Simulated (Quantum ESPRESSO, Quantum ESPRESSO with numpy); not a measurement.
# Band extrema and thermoelectric coefficients of CdF2, part 7 of 7

How do electrons and holes move in CdF2? Find the band edges, their curvature and the transport coefficients against doping.

Quantum ESPRESSO 7.5; DFT LDA, scalar-relativistic, plane waves, GBRV ultrasoft pseudopotentials.

So far. Step 6 (Bands along a path): On this path the gap is indirect, 2.91 eV, with the valence top at W and the conduction bottom at Γ. The least direct gap is 3.30 eV. Step 9 (Effective masses): The refined gap is 2.913 eV, 22 meV under the value on the ground-state mesh, which misses an extremum.

### Step 10. Transport from the interpolated bands

The bands are interpolated by star functions and summed on a fine mesh. With rigid bands and one relaxation time τ, the Seebeck coefficient is free of τ and the conductivities scale with it.

This step: DFT LDA, scalar-relativistic, plane waves, GBRV ultrasoft pseudopotentials (Quantum ESPRESSO with numpy post-processing).

This step gave:

| Item | Value |
| --- | --- |
| hole density-of-states mass at 300 K | 11.2 m_e, all valleys |
| electron density-of-states mass at 300 K | 0.368 m_e, all valleys; rough where light |
| gap used | 2.913 eV |

Rigid bands, constant relaxation time; rows that the mesh does not resolve are left out; x, y and z agree. Transport, by row, the first 40 of 47 rows:

```
T (K)  doping (cm^-3, + holes)  mu - E_VBM (eV)  S x (uV/K)  sigma/tau x (1/(Ω m s))  kappa_e/tau x (W/(m K s))  S² sigma/tau x (W/(m K² s))  R_H, B along z (cm³/C)  Lorenz number (1e-8 V²/K²)  conductivity mass (m_e)  minority/majority carriers  mean S with tau ~ 1/DOS (uV/K)
  300                 -1.00e21            3.761       -12.9                  5.70e19                    4.18e14                       9.54e9                -0.00624                        2.44                    0.494                    6.10e-64                            -4.5
  300                 -3.00e20            3.323       -26.2                  1.98e19                    1.43e14                      1.36e10                 -0.0208                        2.41                    0.427                    4.70e-56                           -12.7
  300                 -1.00e20            3.116       -52.1                  7.08e18                    4.94e13                      1.92e10                 -0.0625                        2.33                    0.398                    4.30e-52                           -28.9
  300                 -3.00e19                3      -105.7                  2.20e18                    1.41e13                      2.46e10                  -0.208                        2.13                    0.383                    1.30e-49                           -72.7
  300                 -1.00e19            2.943      -178.7                  7.48e17                    4.41e12                      2.39e10                  -0.622                        1.96                    0.377                    3.40e-48                          -132.6
  300                 -3.00e18            2.901      -273.8                  2.26e17                    1.27e12                      1.69e10                   -2.07                        1.88                    0.374                    5.80e-47                          -220.7
  300                 -1.00e18             2.87      -365.9                  7.54e16                    4.18e11                      1.01e10                   -6.21                        1.85                    0.374                    5.90e-46                          -310.6
  300                 -1.00e17            2.809      -563.1                  7.54e15                    4.16e10                       2.39e9                   -62.2                        1.84                    0.374                    6.20e-44                          -506.9
  300                  1.00e17           0.2366        1000                  9.03e14                     4.51e9                       9.04e8                      54                        1.66                     3.12                    6.20e-44                           945.1
  300                  1.00e18           0.1771       801.8                  9.03e15                    4.51e10                       5.81e9                     5.4                        1.66                     3.12                    6.20e-46                           746.7
  300                  3.00e18           0.1487       707.2                  2.71e16                    1.35e11                      1.36e10                     1.8                        1.66                     3.12                    6.90e-47                           652.1
  300                  1.00e19           0.1175       603.5                  9.03e16                    4.51e11                      3.29e10                    0.54                        1.66                     3.12                    6.20e-48                           548.4
  300                  3.00e19           0.0889         509                  2.71e17                    1.35e12                      7.01e10                    0.18                        1.66                     3.12                    6.80e-49                             454
  300                  1.00e20           0.0571       405.8                  9.01e17                    4.51e12                      1.48e11                   0.054                        1.67                     3.13                    6.00e-50                           351.2
  300                  3.00e20           0.0269       312.9                  2.69e18                    1.35e13                      2.63e11                   0.018                        1.68                     3.14                    6.20e-51                           259.1
  300                  1.00e21          -0.0102       214.7                  8.79e18                    4.48e13                      4.05e11                 0.00536                         1.7                     3.21                    4.40e-52                           163.9
  600                 -1.00e21            3.758       -25.2                  5.69e19                    8.24e14                      3.62e10                -0.00624                        2.41                    0.495                    8.00e-32                           -10.7
  600                 -3.00e20            3.318       -51.7                  1.96e19                    2.74e14                      5.25e10                 -0.0208                        2.32                     0.43                    1.30e-27                           -28.6
  600                 -1.00e20            3.105       -98.4                  6.99e18                    9.02e13                      6.77e10                 -0.0625                        2.15                    0.403                    2.50e-25                           -62.8
  600                 -3.00e19            2.976      -175.9                  2.16e18                    2.56e13                      6.70e10                  -0.208                        1.97                    0.391                    1.00e-23                          -130.8
  600                 -1.00e19            2.898      -261.5                  7.29e17                    8.27e12                      4.99e10                  -0.624                        1.89                    0.386                    1.30e-22                            -211
  600                 -3.00e18            2.828      -361.8                  2.20e17                    2.45e12                      2.88e10                   -2.08                        1.86                    0.385                    1.70e-21                          -308.9
  600                 -1.00e18            2.769      -455.5                  7.33e16                    8.12e11                      1.52e10                   -6.24                        1.84                    0.384                    1.60e-20                          -401.8
  600                 -1.00e17            2.649      -653.5                  7.34e15                    8.10e10                       3.13e9                   -62.4                        1.84                    0.384                    1.70e-18                          -599.4
  600                  1.00e17           0.5324        1076                  7.28e14                     5.56e9                       8.43e8                    61.7                        1.27                     3.87                    1.70e-18                            1031
  600                  1.00e18           0.4134         878                  7.28e15                    5.56e10                       5.61e9                    6.17                        1.27                     3.87                    1.70e-20                           832.4
  600                  3.00e18           0.3566       783.3                  2.18e16                    1.67e11                      1.34e10                    2.06                        1.27                     3.87                    1.80e-21                           737.7
  600                  1.00e19           0.2943       679.6                  7.27e16                    5.56e11                      3.36e10                   0.617                        1.27                     3.87                    1.70e-22                             634
  600                  3.00e19           0.2374         585                  2.18e17                    1.67e12                      7.46e10                   0.206                        1.27                     3.88                    1.80e-23                           539.4
  600                  1.00e20           0.1747       481.3                  7.26e17                    5.55e12                      1.68e11                  0.0618                        1.28                     3.88                    1.60e-24                           435.9
  600                  3.00e20           0.1168         387                  2.17e18                    1.66e13                      3.24e11                  0.0207                        1.28                      3.9                    1.80e-25                             342
  600                  1.00e21           0.0508       284.5                  7.09e18                    5.51e13                      5.74e11                 0.00626                         1.3                     3.98                    1.50e-26                           240.8
  900                 -3.00e20            3.308         -76                  1.95e19                    3.90e14                      1.12e11                 -0.0208                        2.22                    0.434                    5.80e-18                           -44.3
  900                 -1.00e20            3.086      -136.2                  6.88e18                    1.26e14                      1.28e11                 -0.0625                        2.04                    0.409                    3.00e-16                           -93.7
  900                 -3.00e19            2.937      -223.7                  2.12e18                    3.65e13                      1.06e11                  -0.208                        1.91                    0.399                    6.90e-15                            -174
  900                 -1.00e19            2.835      -313.1                  7.12e17                    1.19e13                      6.98e10                  -0.625                        1.86                    0.396                    7.80e-14                          -260.5
  900                 -3.00e18            2.735      -414.9                  2.14e17                    3.56e12                      3.69e10                   -2.08                        1.85                    0.394                    9.30e-13                          -361.1
  900                 -1.00e18            2.648      -509.1                  7.15e16                    1.18e12                      1.85e10                   -6.25                        1.84                    0.394                    8.60e-12                          -454.8
  900                 -1.00e17            2.469      -707.2                  7.15e15                    1.18e11                       3.58e9                   -62.5                        1.84                    0.394                    8.70e-10                          -652.8
  900                  1.00e17           0.8507        1118                  5.81e14                     6.26e9                       7.26e8                    74.4                         1.2                     4.85                    8.70e-10                               -
```

Mean of the diagonal. Seebeck coefficient against p-type doping:

```
p-type doping (cm^-3)  300 K (μV/K)  600 K (μV/K)  900 K (μV/K)
               1.0e17          1000          1076          1118
               1.0e18           802           878           920
               3.0e18           707           783           825
               1.0e19           604           680           722
               3.0e19           509           585           627
               1.0e20           406           481           523
               3.0e20           313           387           429
               1.0e21           215           284           326
```

The density of states has structure finer than the step of the table below, so its rows give means over 0.2 eV, whole bins alone (the curve runs from -1.5 to 4.4 eV). Peaks (eV: height): -0.44: 14.7, -0.40: 13.6.

The density of states by energy, zero at the valence-band maximum; means over each step:

```
energy (eV)  density of states (states/eV/cell)
       -1.4                                2.20
       -1.2                                1.61
       -1.0                                1.22
       -0.8                                1.58
       -0.6                                4.40
       -0.4                                10.7
       -0.2                                5.46
        0.0                                1.11
        0.2                                   0
        0.4                                   0
        0.6                                   0
        0.8                                   0
        1.0                                   0
        1.2                                   0
        1.4                                   0
        1.6                                   0
        1.8                                   0
        2.0                                   0
        2.2                                   0
        2.4                                   0
        2.6                                   0
        2.8                                   0
        3.0                              0.0161
        3.2                              0.0345
        3.4                              0.0489
        3.6                              0.0638
        3.8                              0.0792
        4.0                              0.0944
        4.2                               0.112
```

Settings: bands on 18×18×18 points, 1247 star functions (5 a point), sums on 108×108×108; no shift of the gap.

The thermal density-of-states mass of electrons, 0.37 mₑ, agrees with 0.37 mₑ from the curvature and the valley count.

### Step 11. Outcome

| Quantity | Value |
| --- | --- |
| gap | 2.913 eV, indirect |
| valence-band maximum | W |
| conduction-band minimum | Γ |
| electron masses (mₑ) | 0.366, 0.366, 0.366 |
| hole masses (mₑ) | 2.18, 2.18, 6.41 |
| hole valleys | 6 |
| Seebeck coefficient at 300 K, n-type 1e19 cm⁻³ (x, y, z) | -179, -179, -179 µV/K |
| Seebeck coefficient at 300 K, p-type 1e19 cm⁻³ (x, y, z) | 604, 604, 604 µV/K |

In words: CdF2 has an indirect gap of 2.91 eV at this level, from W to Γ, with conductivity masses of 0.37 mₑ (from the curvature) for electrons and 2.8 mₑ for holes. The conduction valley is nearly isotropic. At 1e20 cm⁻³ and 300 K the power factor over τ is larger for holes, by a factor of 7.7; equal relaxation times are assumed, which favours heavy bands. Between 1e17 and 1e18 cm⁻³ the Seebeck coefficient of holes falls by 198 µV/K, the (k/e) ln 10 = 198 µV/K a decade of a non-degenerate gas. Semilocal functionals usually give gaps that are too small, and light masses that are too light along with them. Spin–orbit coupling is left out, which can shift and split bands of the heavier elements.

Measured cost of this study's runs, whether or not they are used above (Quantum ESPRESSO's pw.x, LDA, CdF2, 3 atoms, cutoff 45 Ry), all on 4 MPI ranks of Arm Neoverse V1, shared host:

| run | k-mesh | dense mesh | runs | wall time |
| --- | --- | --- | --- | --- |
| SCF | 6×6×6 | – | 2 | 2.3 to 2.7 s each |
| cell relaxation | 6×6×6 | – | 1 | 9.8 s |
| states at fixed density | 18×18×18 | 18×18×18 | 1 | 19 s |
| bands at fixed density | – | – | 4 | 2.4 to 15 s each |

Each time is that of one step. Some steps read the files of earlier runs, which need not all be listed here.

[Launcher and loader lines and one remark on files are left out of these logs.]

[Logs are printed without paths, hosts, clocks, repeated set-up lines and the standing remarks that a program may print on its own settings, such as how far it seeks lower states.]

[Hosts, paths, dates, database ids (printed as entryN), source tags and the programs' standing remarks are cut or masked in the printed files.]
